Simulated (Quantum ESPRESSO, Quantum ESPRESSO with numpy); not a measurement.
# Strain and the band edges of BaTe, part 2 of 2

Aim: how do the band edges of BaTe move and split under small strains? The cell was relaxed beforehand at this level; its volume lies 9.4 % under that of the starting entry.

Quantum ESPRESSO 7.5; DFT LDA, scalar-relativistic, plane waves, GBRV ultrasoft pseudopotentials.

So far. Step 6 (Ground state of the strained cell: uniform, -1 %): The run ends at a pressure of 1.28 GPa. Step 8 (Ground state of the strained cell: along z, +1 %): The run ends at a pressure of -0.41 GPa.

## 9. Strained cell: along z, +1 %

Contents of bands.in:

```
 &control
  verbosity = 'high'
    calculation='bands',
    prefix='x',
    outdir='./tmp',
    pseudo_dir='./pseudo',
 /
 &system
  nbnd = 15
    ibrav=0,
    nat=2,
    ntyp=2,
    ecutwfc=40.0,
    ecutrho=240.0,
    occupations='fixed',
 /
 &electrons
  diago_full_acc = .true.
  diago_thr_init = 1.0d-9
    conv_thr=1.0d-10,
    mixing_beta=0.7,
    electron_maxstep=100,
 /
ATOMIC_SPECIES
 Ba    137.3270  Ba.upf
 Te    127.6000  Te.upf
CELL_PARAMETERS angstrom
     4.123972874    0.000000000    0.000000000
     0.000000000    4.123972874    0.000000000
     0.000000000    0.000000000    4.165212603
ATOMIC_POSITIONS crystal
 Ba     0.000000000   0.000000000   0.000000000
 Te     0.500000000   0.500000000   0.500000000
K_POINTS crystal
 7
   0.000000000  0.000000000  0.000000000 1
   0.000000000  0.500000000  0.500000000 1
   0.500000000  0.000000000  0.500000000 1
   0.500000000  0.500000000  0.000000000 1
   0.000000000  0.500000000  0.500000000 1
   0.500000000  0.000000000  0.500000000 1
   0.500000000  0.500000000  0.000000000 1
```

Launch:

```bash
> OMP_NUM_THREADS=1 mpirun -n 4 pw.x -nk 4 -in bands.in > bands.out
```

The log of the run:

```text
[banner, memory and clock lines left out]
Program PWSCF v.7.5

     Atomic positions and unit cell read from directory:
     ./tmp/x.save/

     Message from routine setup:
     using ibrav=0 with symmetry is DISCOURAGED, use correct ibrav instead

     G-vector sticks info

     bravais-lattice index     =            0
     lattice parameter (alat)  =       7.7932  a.u.
     unit-cell volume          =     478.0413 (a.u.)^3
     number of atoms/cell      =            2
     number of atomic types    =            2
     number of electrons       =        16.00
[...]
-19.8524  -5.3932  -5.3581  -4.7642  -2.1044   5.8364   5.8748   7.9924
     8.7679  10.6117  10.8923  10.9390  14.4846  14.4912  14.6471

          k = 0.5000 0.5000 0.0000 (  2048 PWs)   bands (ev):

   -19.8483  -5.3854  -5.3854  -4.7705  -2.0789   5.8529   5.8529   7.9100
     8.8069  10.4958  10.8194  10.8194  14.4973  14.4973  14.7337

     [... levels at further points cut ...]
          k = 0.5000 0.5000 0.0000 (  2048 PWs)   bands (ev):

   -19.8483  -5.3854  -5.3854  -4.7705  -2.0789   5.8529   5.8529   7.9100
     8.8069  10.4958  10.8194  10.8194  14.4973  14.4973  14.7337

     XML data file, pseudopotentials, collected wavefunctions
```

Wall time 2.3 s (4 MPI ranks of Intel Xeon Platinum 8488C (Sapphire Rapids), shared host); peak memory 0.22 GiB.

From the highest filled level of the list; bands 1 to 8 are filled. Levels at the listed points:

| k1 | k2 | k3 | band 6 (eV) | band 7 (eV) | band 8 (eV) | band 9 (eV) | band 10 (eV) | band 11 (eV) |
| --- | --- | --- | --- | --- | --- | --- | --- | --- |
| 0 | 0 | 0 | -0.4271 | -0.3363 | -0.3363 | 0.4812 | 0.4945 | 2.672 |
| 0 | 0.5 | 0.5 | -2.156 | -2.118 | 0 | 0.7755 | 2.619 | 2.9 |
| 0.5 | 0 | 0.5 | -2.156 | -2.118 | 0 | 0.7755 | 2.619 | 2.9 |
| 0.5 | 0.5 | 0 | -2.139 | -2.139 | -0.0824 | 0.8145 | 2.503 | 2.827 |
| 0 | 0.5 | 0.5 | -2.156 | -2.118 | 0 | 0.7755 | 2.619 | 2.9 |
| 0.5 | 0 | 0.5 | -2.156 | -2.118 | 0 | 0.7755 | 2.619 | 2.9 |
| 0.5 | 0.5 | 0 | -2.139 | -2.139 | -0.0824 | 0.8145 | 2.503 | 2.827 |

## 10. Ground state of the strained cell: along z, -1 %

The same strain reversed: the difference of the two runs gives the linear term.

The cell differs from the one that the last finished run ended in (c 4.165 → 4.083 Å).

Contents of scf.in:

```
 &control
    calculation='scf',
    prefix='x',
    outdir='./tmp',
    pseudo_dir='./pseudo',
    tprnfor=.true.,
    tstress=.true.,
 /
 &system
    ibrav=0,
    nat=2,
    ntyp=2,
    ecutwfc=40.0,
    ecutrho=240.0,
    occupations='fixed',
    nbnd=10,
 /
 &electrons
    conv_thr=1.0d-10,
    mixing_beta=0.7,
    electron_maxstep=100,
 /
ATOMIC_SPECIES
 Ba    137.3270  Ba.upf
 Te    127.6000  Te.upf
CELL_PARAMETERS angstrom
     4.123972874    0.000000000    0.000000000
     0.000000000    4.123972874    0.000000000
     0.000000000    0.000000000    4.082733145
ATOMIC_POSITIONS crystal
 Ba     0.000000000   0.000000000   0.000000000
 Te     0.500000000   0.500000000   0.500000000
K_POINTS automatic
 6 6 6 0 0 0
```

Launch:

```bash
> OMP_NUM_THREADS=1 mpirun -n 4 pw.x -nk 4 -in scf.in > scf.out
```

The log of the run:

```text
[banner, memory and clock lines left out]
Program PWSCF v.7.5

     Message from routine setup:
     using ibrav=0 with symmetry is DISCOURAGED, use correct ibrav instead

     G-vector sticks info

     bravais-lattice index     =            0
     lattice parameter (alat)  =       7.7932  a.u.
     unit-cell volume          =     468.5751 (a.u.)^3
     number of atoms/cell      =            2
     number of atomic types    =            2
     number of electrons       =        16.00
[...]
Total force =     0.000000     Total SCF correction =     0.000000

     Computing stress (Cartesian axis) and pressure

     negative rho (up, down):  8.895E-02 0.000E+00
          total   stress  (Ry/bohr**3)                   (kbar)     P=        3.93
   0.00000869   0.00000000   0.00000000            1.28        0.00        0.00
   0.00000000   0.00000869   0.00000000            0.00        1.28        0.00
   0.00000000   0.00000000   0.00006287            0.00        0.00        9.25

     XML data file, charge density, pseudopotentials, collected wavefunctions
[key lines of the parts left out:]
!    total energy              =     -97.13738703 Ry
convergence has been achieved in  11 iterations
```

Wall time 6.1 s (4 MPI ranks); peak memory 0.22 GiB.

The run ends at a pressure of 0.39 GPa.

## 11. Strained cell: along z, -1 %

Changes to bands.in since step 9:

```diff
@@ -29,3 +29,3 @@
      0.000000000    4.123972874    0.000000000
-     0.000000000    0.000000000    4.165212603
+     0.000000000    0.000000000    4.082733145
 ATOMIC_POSITIONS crystal
```

Launch:

```bash
> OMP_NUM_THREADS=1 mpirun -n 4 pw.x -nk 4 -in bands.in > bands.out
```

The log of the run:

```text
[banner, memory and clock lines left out]
Program PWSCF v.7.5

     Atomic positions and unit cell read from directory:
     ./tmp/x.save/

     Message from routine setup:
     using ibrav=0 with symmetry is DISCOURAGED, use correct ibrav instead

     G-vector sticks info

     bravais-lattice index     =            0
     lattice parameter (alat)  =       7.7932  a.u.
     unit-cell volume          =     468.5751 (a.u.)^3
     number of atoms/cell      =            2
     number of atomic types    =            2
     number of electrons       =        16.00
[...]
-19.5744  -5.1626  -5.1251  -4.4880  -1.8951   6.0485   6.0895   8.1765
     9.0147  10.8031  11.0637  11.1115  14.7606  14.7700  15.0471

          k = 0.5000 0.5000 0.0000 (  2008 PWs)   bands (ev):

   -19.5791  -5.1338  -5.1338  -4.4804  -1.9224   6.0730   6.0730   8.2623
     8.9768  10.9239  11.1882  11.1882  14.7533  14.7533  14.9779

     [... levels at further points cut ...]
          k = 0.5000 0.5000 0.0000 (  2008 PWs)   bands (ev):

   -19.5791  -5.1338  -5.1338  -4.4804  -1.9224   6.0730   6.0730   8.2623
     8.9768  10.9239  11.1882  11.1882  14.7533  14.7533  14.9779

     XML data file, pseudopotentials, collected wavefunctions
```

Wall time 2.3 s (4 MPI ranks); peak memory 0.22 GiB; 8.1 s of CPU time.

From the highest filled level of the list; bands 1 to 8 are filled. Levels at the listed points:

| k1 | k2 | k3 | band 6 (eV) | band 7 (eV) | band 8 (eV) | band 9 (eV) | band 10 (eV) | band 11 (eV) |
| --- | --- | --- | --- | --- | --- | --- | --- | --- |
| 0 | 0 | 0 | -0.4231 | -0.4231 | -0.3288 | 0.3983 | 0.4111 | 2.773 |
| 0 | 0.5 | 0.5 | -2.214 | -2.173 | -0.0858 | 0.7524 | 2.541 | 2.801 |
| 0.5 | 0 | 0.5 | -2.214 | -2.173 | -0.0858 | 0.7524 | 2.541 | 2.801 |
| 0.5 | 0.5 | 0 | -2.189 | -2.189 | 0 | 0.7145 | 2.662 | 2.926 |
| 0 | 0.5 | 0.5 | -2.214 | -2.173 | -0.0858 | 0.7524 | 2.541 | 2.801 |
| 0.5 | 0 | 0.5 | -2.214 | -2.173 | -0.0858 | 0.7524 | 2.541 | 2.801 |
| 0.5 | 0.5 | 0 | -2.189 | -2.189 | 0 | 0.7145 | 2.662 | 2.926 |

## 12. Ground state of the strained cell: shear along [111], +1 %

A shear along [111] gives the trigonal potential and C44.

The cell differs from the one that the last finished run ended in (c 4.083 → 4.124 Å, α 90.0 → 88.8°, β 90.0 → 88.8°, γ 90.0 → 88.8°).

Changes to scf.in since step 10:

```diff
@@ -26,5 +26,5 @@
 CELL_PARAMETERS angstrom
-     4.123972874    0.000000000    0.000000000
-     0.000000000    4.123972874    0.000000000
-     0.000000000    0.000000000    4.082733145
+     4.123972874    0.041239729    0.041239729
+     0.041239729    4.123972874    0.041239729
+     0.041239729    0.041239729    4.123972874
 ATOMIC_POSITIONS crystal
```

Launch:

```bash
> OMP_NUM_THREADS=1 mpirun -n 4 pw.x -nk 4 -in scf.in > scf.out
```

The log of the run:

```text
[banner, memory and clock lines left out]
Program PWSCF v.7.5

     Message from routine setup:
     using ibrav=0 with symmetry is DISCOURAGED, use correct ibrav instead

     G-vector sticks info

     bravais-lattice index     =            0
     lattice parameter (alat)  =       7.7940  a.u.
     unit-cell volume          =     473.1671 (a.u.)^3
     number of atoms/cell      =            2
     number of atomic types    =            2
     number of electrons       =        16.00
[...]
Total force =     0.000000     Total SCF correction =     0.000000

     Computing stress (Cartesian axis) and pressure

     negative rho (up, down):  8.890E-02 0.000E+00
          total   stress  (Ry/bohr**3)                   (kbar)     P=        0.42
   0.00000284  -0.00001301  -0.00001301            0.42       -1.91       -1.91
  -0.00001301   0.00000284  -0.00001301           -1.91        0.42       -1.91
  -0.00001301  -0.00001301   0.00000284           -1.91       -1.91        0.42

     XML data file, charge density, pseudopotentials, collected wavefunctions
[key lines of the parts left out:]
!    total energy              =     -97.13735709 Ry
convergence has been achieved in  11 iterations
```

It took 6 s on 4 MPI ranks; peak memory 0.22 GiB; 23 s of CPU time.

The run ends at a pressure of 0.04 GPa.

## 13. Strained cell: shear along [111], +1 %

Changes to bands.in since step 11:

```diff
@@ -27,5 +27,5 @@
 CELL_PARAMETERS angstrom
-     4.123972874    0.000000000    0.000000000
-     0.000000000    4.123972874    0.000000000
-     0.000000000    0.000000000    4.082733145
+     4.123972874    0.041239729    0.041239729
+     0.041239729    4.123972874    0.041239729
+     0.041239729    0.041239729    4.123972874
 ATOMIC_POSITIONS crystal
```

Launch:

```bash
> OMP_NUM_THREADS=1 mpirun -n 4 pw.x -nk 4 -in bands.in > bands.out
```

The log of the run:

```text
[banner, memory and clock lines left out]
Program PWSCF v.7.5

     Atomic positions and unit cell read from directory:
     ./tmp/x.save/

     Message from routine setup:
     using ibrav=0 with symmetry is DISCOURAGED, use correct ibrav instead

     G-vector sticks info

     bravais-lattice index     =            0
     lattice parameter (alat)  =       7.7940  a.u.
     unit-cell volume          =     473.1671 (a.u.)^3
     number of atoms/cell      =            2
     number of atomic types    =            2
     number of electrons       =        16.00
[...]
-19.7069  -5.2600  -5.2479  -4.6212  -2.0025   5.9254   6.0069   8.0830
     8.8898  10.6728  11.0158  11.0513  14.6176  14.6451  14.8565

          k = 0.4952 0.4952-0.0099 (  2030 PWs)   bands (ev):

   -19.7069  -5.2600  -5.2479  -4.6212  -2.0025   5.9254   6.0069   8.0830
     8.8898  10.6728  11.0158  11.0513  14.6176  14.6451  14.8565

     [... levels at further points cut ...]
          k = 0.4952 0.4952-0.0099 (  2030 PWs)   bands (ev):

   -19.7069  -5.2600  -5.2479  -4.6212  -2.0025   5.9254   6.0069   8.0830
     8.8898  10.6728  11.0158  11.0513  14.6176  14.6451  14.8565

     XML data file, pseudopotentials, collected wavefunctions
```

It took 2.3 s on 4 MPI ranks; peak memory 0.22 GiB.

From the highest filled level of the list; bands 1 to 8 are filled. Levels at the listed points:

| k1 | k2 | k3 | band 6 (eV) | band 7 (eV) | band 8 (eV) | band 9 (eV) | band 10 (eV) | band 11 (eV) |
| --- | --- | --- | --- | --- | --- | --- | --- | --- |
| 0 | 0 | 0 | -0.3384 | -0.3384 | -0.3276 | 0.4962 | 0.4962 | 2.755 |
| 0 | 0.5 | 0.5 | -2.158 | -2.076 | 0 | 0.8067 | 2.59 | 2.933 |
| 0.5 | 0 | 0.5 | -2.158 | -2.076 | 0 | 0.8067 | 2.59 | 2.933 |
| 0.5 | 0.5 | 0 | -2.158 | -2.076 | 0 | 0.8067 | 2.59 | 2.933 |
| 0 | 0.5 | 0.5 | -2.158 | -2.076 | 0 | 0.8067 | 2.59 | 2.933 |
| 0.5 | 0 | 0.5 | -2.158 | -2.076 | 0 | 0.8067 | 2.59 | 2.933 |
| 0.5 | 0.5 | 0 | -2.158 | -2.076 | 0 | 0.8067 | 2.59 | 2.933 |

## 14. Ground state of the strained cell: shear along [111], -1 %

The same strain reversed: the difference of the two runs gives the linear term.

The cell differs from the one that the last finished run ended in (α 88.8 → 91.1°, β 88.8 → 91.1°, γ 88.8 → 91.1°).

Changes to scf.in since step 12:

```diff
@@ -26,5 +26,5 @@
 CELL_PARAMETERS angstrom
-     4.123972874    0.041239729    0.041239729
-     0.041239729    4.123972874    0.041239729
-     0.041239729    0.041239729    4.123972874
+     4.123972874   -0.041239729   -0.041239729
+    -0.041239729    4.123972874   -0.041239729
+    -0.041239729   -0.041239729    4.123972874
 ATOMIC_POSITIONS crystal
```

Launch:

```bash
> OMP_NUM_THREADS=1 mpirun -n 4 pw.x -nk 4 -in scf.in > scf.out
```

The log of the run:

```text
[banner, memory and clock lines left out]
Program PWSCF v.7.5

     Message from routine setup:
     using ibrav=0 with symmetry is DISCOURAGED, use correct ibrav instead

     G-vector sticks info

     bravais-lattice index     =            0
     lattice parameter (alat)  =       7.7940  a.u.
     unit-cell volume          =     473.1652 (a.u.)^3
     number of atoms/cell      =            2
     number of atomic types    =            2
     number of electrons       =        16.00
[...]
Total force =     0.000000     Total SCF correction =     0.000000

     Computing stress (Cartesian axis) and pressure

     negative rho (up, down):  8.890E-02 0.000E+00
          total   stress  (Ry/bohr**3)                   (kbar)     P=        0.49
   0.00000333   0.00001978   0.00001978            0.49        2.91        2.91
   0.00001978   0.00000333   0.00001978            2.91        0.49        2.91
   0.00001978   0.00001978   0.00000333            2.91        2.91        0.49

     XML data file, charge density, pseudopotentials, collected wavefunctions
[key lines of the parts left out:]
!    total energy              =     -97.13729138 Ry
convergence has been achieved in  11 iterations
```

Run time: 6 s. Hardware: 4 MPI ranks; peak memory 0.22 GiB.

The run ends at a pressure of 0.05 GPa.

## 15. Strained cell: shear along [111], -1 %

Changes to bands.in since step 13:

```diff
@@ -27,5 +27,5 @@
 CELL_PARAMETERS angstrom
-     4.123972874    0.041239729    0.041239729
-     0.041239729    4.123972874    0.041239729
-     0.041239729    0.041239729    4.123972874
+     4.123972874   -0.041239729   -0.041239729
+    -0.041239729    4.123972874   -0.041239729
+    -0.041239729   -0.041239729    4.123972874
 ATOMIC_POSITIONS crystal
```

Launch:

```bash
> OMP_NUM_THREADS=1 mpirun -n 4 pw.x -nk 4 -in bands.in > bands.out
```

The log of the run:

```text
[banner, memory and clock lines left out]
Program PWSCF v.7.5

     Atomic positions and unit cell read from directory:
     ./tmp/x.save/

     Message from routine setup:
     using ibrav=0 with symmetry is DISCOURAGED, use correct ibrav instead

     G-vector sticks info

     bravais-lattice index     =            0
     lattice parameter (alat)  =       7.7940  a.u.
     unit-cell volume          =     473.1652 (a.u.)^3
     number of atoms/cell      =            2
     number of atomic types    =            2
     number of electrons       =        16.00
[...]
-19.7066  -5.2589  -5.2486  -4.6210  -2.0027   5.9213   6.0113   8.0834
     8.8905  10.6656  10.9984  11.0759  14.6171  14.6453  14.8564

          k = 0.5052 0.5052 0.0101 (  2022 PWs)   bands (ev):

   -19.7066  -5.2589  -5.2486  -4.6210  -2.0027   5.9213   6.0113   8.0834
     8.8905  10.6656  10.9984  11.0759  14.6171  14.6453  14.8564

     [... levels at further points cut ...]
          k = 0.5052 0.5052 0.0101 (  2022 PWs)   bands (ev):

   -19.7066  -5.2589  -5.2486  -4.6210  -2.0027   5.9213   6.0113   8.0834
     8.8905  10.6656  10.9984  11.0759  14.6171  14.6453  14.8564

     XML data file, pseudopotentials, collected wavefunctions
```

Wall time 2.3 s (4 MPI ranks); peak memory 0.22 GiB.

From the highest filled level of the list; bands 1 to 8 are filled. Levels at the listed points:

| k1 | k2 | k3 | band 6 (eV) | band 7 (eV) | band 8 (eV) | band 9 (eV) | band 10 (eV) | band 11 (eV) |
| --- | --- | --- | --- | --- | --- | --- | --- | --- |
| 0 | 0 | 0 | -0.3366 | -0.3366 | -0.3317 | 0.4959 | 0.4959 | 2.75 |
| 0 | 0.5 | 0.5 | -2.162 | -2.072 | 0 | 0.8071 | 2.582 | 2.915 |
| 0.5 | 0 | 0.5 | -2.162 | -2.072 | 0 | 0.8071 | 2.582 | 2.915 |
| 0.5 | 0.5 | 0 | -2.162 | -2.072 | 0 | 0.8071 | 2.582 | 2.915 |
| 0 | 0.5 | 0.5 | -2.162 | -2.072 | 0 | 0.8071 | 2.582 | 2.915 |
| 0.5 | 0 | 0.5 | -2.162 | -2.072 | 0 | 0.8071 | 2.582 | 2.915 |
| 0.5 | 0.5 | 0 | -2.162 | -2.072 | 0 | 0.8071 | 2.582 | 2.915 |

## 16. Deformation potentials

Levels of different cells share no zero. Differences between bands need none; single edges are taken against the potential at the nuclei and a deep semicore band.

This step: DFT LDA, scalar-relativistic, plane waves, GBRV ultrasoft pseudopotentials (Quantum ESPRESSO with numpy post-processing).

Numbers from this step:

```yaml
bulk_modulus: 40.3 GPa
conduction_volume_potential: 4.325 eV, from the deepest semicore band
valence_volume_potential: 1.653 eV, from the deepest semicore band
c11: 92.4 GPa
c12: 14 GPa
c44: 12 GPa
effective_acoustic_potentials: 4.33 eV, electrons, as the scattering model takes them: the volume part, with a shear part where a uniaxial potential or b and d were obtained; below cubic symmetry the r.m.s. over the strain directions that were run, each counted once
volume_deformation_potential_of_the_gap: 2.673 eV, dE_gap/dlnV
pressure_coefficient_of_the_gap: -66.3 meV/GPa
```

Central differences at +-0.01; hydro per unit volume strain; trig: xy = yz = xz; mean over a degenerate set; potential at the nuclei: smooth potential under a Gaussian of 0.2 Å, mean over atoms; neither reference gives absolute potentials. Deformation, by row:

| strain | band | point | kx (Å⁻¹) | ky (Å⁻¹) | kz (Å⁻¹) | dE/d(strain), from the electrostatic potential at the nuclei (eV) | the same from the deepest semicore band (eV) | lowest branch less the mean (eV) | highest branch less the mean (eV) |
| --- | --- | --- | --- | --- | --- | --- | --- | --- | --- |
| hydro | conduction | Γ | 0 | 0 | 0 | 3.771 | 4.325 | 0 | 0 |
| hydro | conduction | M | 0 | -0.762 | -0.762 | 2.048 | 2.602 | - | - |
| hydro | valence | M | 0 | -0.762 | -0.762 | 1.099 | 1.653 | - | - |
| zz | conduction | Γ | 0 | 0 | 0 | 3.767 | 4.323 | -0.652 | 0.652 |
| zz | conduction | M | 0 | -0.762 | -0.762 | 0.764 | 1.32 | - | - |
| zz | conduction | M | -0.762 | -0.762 | 0 | 4.612 | 5.168 | - | - |
| zz | valence | M | 0 | -0.762 | -0.762 | 3.898 | 4.454 | - | - |
| zz | valence | M | -0.762 | -0.762 | 0 | -4.508 | -3.952 | - | - |
| trig | conduction | Γ | 0 | 0 | 0 | 0.008 | 0.011 | 0 | 0 |
| trig | conduction | M | 0 | -0.762 | -0.762 | -0.025 | -0.021 | - | - |
| trig | valence | M | 0 | -0.762 | -0.762 | -0.004 | -0.001 | - | - |

One per cent more volume, by uniform scaling, moves the gap of 0.49 eV by +27 meV.

## 17. Results

| Property | Result |
| --- | --- |
| bulk modulus | 40.3 GPa |
| conduction volume potential | 4.325 eV, from the deepest semicore band |
| valence volume potential | 1.653 eV, from the deepest semicore band |
| C11 | 92.4 GPa |
| C12 | 14 GPa |
| C44 | 12 GPa |
| effective acoustic potentials | 4.33 eV, electrons, as the scattering model takes them: the volume part, with a shear part where a uniaxial potential or b and d were obtained; below cubic symmetry the r.m.s. over the strain directions that were run, each counted once |
| volume deformation potential of the gap | 2.673 eV, dE_gap/dlnV |
| pressure coefficient of the gap | -66.3 meV/GPa |

What this shows: The gap changes by 2.67 eV per unit of uniform volume strain, and by -66 meV per GPa of hydrostatic pressure. Uniform shrinking of the cell narrows the gap. Differences between bands need no reference. Shifts of a single edge depend on the reference, and neither one used here is absolute. Spin–orbit coupling is left out, which can shift and split bands of the heavier elements.

[Launcher and loader lines and one remark on files are left out of these logs.]

[Logs are printed without paths, hosts, clocks, repeated set-up lines and the standing remarks that a program may print on its own settings, such as how far it seeks lower states.]

[Hosts, paths, dates, database ids (printed as entryN), source tags and the programs' standing remarks are cut or masked in the printed files.]
